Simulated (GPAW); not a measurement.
# A GW chain in GPAW: P2Ru (Pnnm), part 2 of 2

How does a plane-wave GW calculation on P2Ru (Pnnm) run from the first input to the gap?

GPAW 26.7.0; LDA and many-body steps on it, plane waves. Known limits of the many-body steps: not at the basis limit; no spin polarisation; d states lean on the start; no spin-orbit coupling; coarse k mesh.

So far. Step 3 (Bands along the symmetry lines): The gap is 0.436 eV, as in the run before at this level. Step 4 (Empty states on the mesh, 4×4×6 mesh, 112 bands): On this mesh the gap is 0.527 eV. The earlier step found 0.436 eV, so this mesh misses an edge.

### 5. Screening and self-energy, 4×4×6 mesh, 102 bands, screening to 65 eV

Now the one-shot GW correction: screening in the RPA, then the self-energy of the levels asked for.

This step: G0W0 on LDA, plane waves, PAW.

The input, run.py:

```python
import json
import numpy as np
from gpaw.mpi import world
from gpaw.response.g0w0 import G0W0

gw = G0W0('full.gpw',
    filename='gw',
    kpts=[0, 1, 5, 11],
    bands=(24, 28),
    ecut=65,
    nbands=102,
    integrate_gamma='WS',
    ppa=True)
gw.calculate()
res = {mode: {k: v for k, v in r.items() if k != 'sigma_eskwn'}
       for mode, r in gw.all_results.items()}

if world.rank == 0:
    with open('result.json', 'w') as f:
        json.dump(res, f, default=lambda x: x.tolist())
```

Launch:

```sh
$ mpirun -n 8 gpaw python run.py
```

Numbers of over 12 decimals in the logs are rounded to 6 here.

The log of the run:

```text
Using integrator: PointIntegrator
FrequencyGridDescriptor(from 0.000+0.000j to 0.000+27.211j eV, 2 points)
Nonperiodic BCs:  [False False False]
Using integrator: PointIntegrator
FrequencyGridDescriptor(from 0.000+0.000j to 0.000+27.211j eV, 2 points)
Nonperiodic BCs:  [False False False]
  ___  _ _ _
 |   || | | |
 | | || | | |
 |__ ||_____|
 |___|

BZ k-points: Symmetries present (total): 4

  [... matrices ...]
96 k-points: 4 x 4 x 6 Monkhorst-Pack grid + [1/8,1/8,1/12]
40 k-points in the irreducible part of the Brillouin zone
       k-points in crystal coordinates                weights
   0:     0.00000000    0.00000000    0.00000000          1/96
   1:     0.00000000    0.00000000    0.16666667          2/96
   2:     0.00000000    0.00000000    0.33333333          2/96
   3:     0.00000000    0.00000000    0.50000000          1/96
   4:     0.00000000    0.25000000    0.00000000          2/96
   5:     0.00000000    0.25000000    0.16666667          4/96
   6:     0.00000000    0.25000000    0.33333333          4/96
   7:     0.00000000    0.25000000    0.50000000          2/96
   8:     0.00000000    0.50000000    0.00000000          1/96
   9:     0.00000000    0.50000000    0.16666667          2/96
          ...
  39:     0.50000000    0.50000000    0.50000000          1/96

Distributing spins, k-points and bands (1 x 4 x 4) over 8 processes
Number of blocks: 1

Quasi particle states:
k-points (IBZ indices): [0, 1, 5, 11]
Band range: (24, 28)
  [... matrices ...]
Computational parameters:
Plane wave cut-off: 65 eV
Number of bands: 102
Coulomb cutoff: None
Broadening: 0.1 eV

fxc modes: GW
Kernel: RPA
Using Godby-Needs plasmon-pole approximation:
  Fitting energy: i*E0, E0 = 1.000 Hartree
Summing all q:

Calculating screened Coulomb potential
No Coulomb truncation
FrequencyGridDescriptor(from 0.000+0.000j to 0.000+27.211j eV, 2 points)
Removing empty qpoint cache files...

Calculating chi0 body with:
    Ground state adapter containing:
    Number of spins: 1
    Number of kpoints: 96
    Number of irreducible kpoints: 40
    Number of completely occupied states: 26
    Number of partially occupied states: 26
    Occupied states memory: 4.820251 M / cpu

    Linear response parametrization:
    q_c: [0.0, 0.0, 1.3877787807814457e-17]
    Number of frequency points: 2
    Planewave cutoff: 65.0
    Number of bands: 102
    Number of planewaves: 103
    Broadening (eta): 1e-06
    comm.size: 8
    kncomm.size: 8
    blockcomm.size: 1

    Memory estimate of potentially large arrays:
        chi0_wGG: 0.323761 M / cpu
Integrating chi0 body.

Symmetries of q_c:
    Direct symmetries (Uq -> q): 4
    Indirect symmetries (TUq -> q): 0
In total 4 allowed symmetries.

  [... matrices ...]
40 groups of equivalent kpoints. 58.333333% reduction.

Integral kind: response function
Integrating chi0 head and wings.

Symmetries of q_c:
    Direct symmetries (Uq -> q): 4
    Indirect symmetries (TUq -> q): 0
In total 4 allowed symmetries.

  [... matrices ...]
40 groups of equivalent kpoints. 58.333333% reduction.

Integral kind: response function wings

Calculating chi0 body with:
    Ground state adapter containing:
    Number of spins: 1
    Number of kpoints: 96
    Number of irreducible kpoints: 40
    Number of completely occupied states: 26
    Number of partially occupied states: 26
[... the further q-points ...]

Results:
f:      Occupation numbers
eps:     KS-eigenvalues [eV]
vxc:     KS vxc [eV]
exx:     Exact exchange [eV]
sigma:   Self-energies [eV]
dsigma:  Self-energy derivatives
Z:       Renormalization factors
qp:      QP-energies [eV]

k-point 0 (0): (0.000, 0.000, 0.000)                GW
band       f     eps     vxc     exx   sigma  dsigma       Z      qp
                                                                   GW
  24   1.000   9.083 -23.883 -26.903   4.427  -0.308   0.765  10.159
  25   1.000   9.348 -24.517 -27.529   4.475  -0.307   0.765  10.467
  26   0.000  11.182 -15.095 -11.179  -2.980  -0.265   0.790  11.922
  27   0.000  12.691 -15.576 -10.604  -3.863  -0.274   0.785  13.561

k-point 1 (1): (0.000, 0.000, 0.167)                GW
band       f     eps     vxc     exx   sigma  dsigma       Z      qp
                                                                   GW
  24   1.000   8.475 -21.760 -24.019   3.511  -0.294   0.773   9.443
  25   1.000   8.940 -22.485 -25.414   4.157  -0.305   0.766   9.881
  26   0.000  10.155 -19.398 -16.074  -1.976  -0.276   0.784  11.213
  27   0.000  11.029 -16.302 -12.130  -3.081  -0.267   0.789  11.890

k-point 2 (5): (0.000, 0.250, 0.167)                GW
band       f     eps     vxc     exx   sigma  dsigma       Z      qp
                                                                   GW
  24   1.000   8.832 -16.729 -18.263   2.125  -0.265   0.791   9.299
  25   1.000   9.299 -22.185 -24.462   3.510  -0.290   0.775  10.254
  26   0.000  10.466 -19.511 -16.101  -2.046  -0.276   0.784  11.535
  27   0.000  11.150 -17.613 -13.615  -2.786  -0.271   0.787  12.104

k-point 3 (11): (0.000, 0.500, 0.500)                GW
band       f     eps     vxc     exx   sigma  dsigma       Z      qp
                                                                   GW
  24   1.000   9.628 -15.881 -17.041   1.642  -0.252   0.798  10.013
  25   1.000   9.628 -15.881 -17.041   1.642  -0.252   0.798  10.013
  26   0.000  10.930 -23.954 -19.277  -2.736  -0.292   0.774  12.433
  27   0.000  10.930 -23.954 -19.277  -2.736  -0.292   0.774  12.433
```

The job ended after 2.1 min (8 MPI ranks of Arm Neoverse V2, shared host; peak memory 3 GiB; 17 min of CPU time).

This step gave:

```
G0W0 gap on the mesh                         : 0.7457 eV
least direct G0W0 gap on the computed points : 1.281 eV
Z at the valence top                         : 0.7650
Z at the conduction bottom                   : 0.7839
starting gap on the mesh                     : 0.5268 eV
k of the valence top                         : 0, 0, 0
k of the conduction bottom                   : 0, 0, 0.1667
```

The gap on the mesh goes from 0.53 eV to 0.75 eV, a correction of +0.22 eV. The start differs from the 0.44 eV found before because the two sample other k points.

Limits: finite bands, cutoff and mesh; no spin polarisation; d states lean on the start; no spin-orbit coupling; coarse k mesh. v1 is the top filled band, c1 the lowest empty one. The levels before and after the correction (eV, zero at the valence-band top of each column):

```
           conduction bottom  valence top
Kohn-Sham               0.53         0.00
     G0W0               0.75         0.00
```

```
                    level  energy (eV)
Kohn-Sham            Γ v2       -0.545
Kohn-Sham            Γ v1       -0.280
Kohn-Sham            Γ c1        1.554
Kohn-Sham            Γ c2        3.063
Kohn-Sham  (0 0 0.167) v2       -1.152
Kohn-Sham  (0 0 0.167) v1       -0.688
Kohn-Sham  (0 0 0.167) c1        0.527
Kohn-Sham  (0 0 0.167) c2        1.401
     G0W0            Γ v2       -0.308
     G0W0            Γ v1        0.000
     G0W0            Γ c1        1.455
     G0W0            Γ c2        3.094
     G0W0  (0 0 0.167) v2       -1.024
     G0W0  (0 0 0.167) v1       -0.586
     G0W0  (0 0 0.167) c1        0.746
     G0W0  (0 0 0.167) c2        1.423
```

### 6. Where the time went

Times are wall times on 8 MPI ranks of Arm Neoverse V2, shared host, good to a factor of about two.

```
                          step     time  share  memory (GiB)
                  ground state     13 s    7 %           1.4
bands along the symmetry lines     15 s    9 %           1.6
      empty states on the mesh     27 s   15 %           1.7
     screening and self-energy  2.1 min   69 %           3.0
```

### 7. Summary of results

```
LDA gap                              : 0.44 eV, indirect
G0W0 gap on the mesh                 : 0.75 eV
G0W0 gap over the zone (rigid shift) : 0.65 eV
GW settings                          : 4×4×6 mesh, 102 bands, screening to 65 eV, Godby-Needs plasmon pole
known limits                         : not at the basis limit; no spin polarisation; d states lean on the start; no spin-orbit coupling; coarse k mesh
```

In words: G0W0 moves the gap on the mesh from 0.53 eV to 0.75 eV (+0.22 eV), with Z of 0.76 and 0.78 at the edges. The mesh misses the band edges by 0.09 eV in all; a rigid shift gives 0.65 eV for the zone. The dearest step here is «screening and self-energy». Bands and cutoff are finite, so the gap is not at the basis limit. The miss can reach some tenths of an eV and take either sign; the mesh is an error of its own. These stock PAW sets were not made for GW. A denser mesh or path gives a starting gap of 0.44 eV: the GW mesh misses a band edge, so its gaps are not the fundamental one. The 4×4×6 mesh is coarse for this cell, which bears on the long-range parts of exchange and screening. The runs have no spin polarisation. For a closed low-spin shell that is the natural state; where a d or f shell is open it is a constraint, and the gap is then not the crystal's own. With d states at the gap, one-shot GW leans hard on its start. The many-body steps are scalar-relativistic: spin-orbit coupling is not in them.

[Paths, hosts, dates, memory and timing lines, banners, echoed tables and standing remarks are left out of the program output.]

[Logs are printed without paths, hosts, clocks, repeated set-up lines and the standing remarks that a program may print on its own settings, such as how far it seeks lower states.]

[Runs of the session that timed out or met a known fault of the program may be left out.]

[Hosts, paths, dates, database ids (printed as entryN), source tags and the programs' standing remarks are cut or masked in the printed files.]
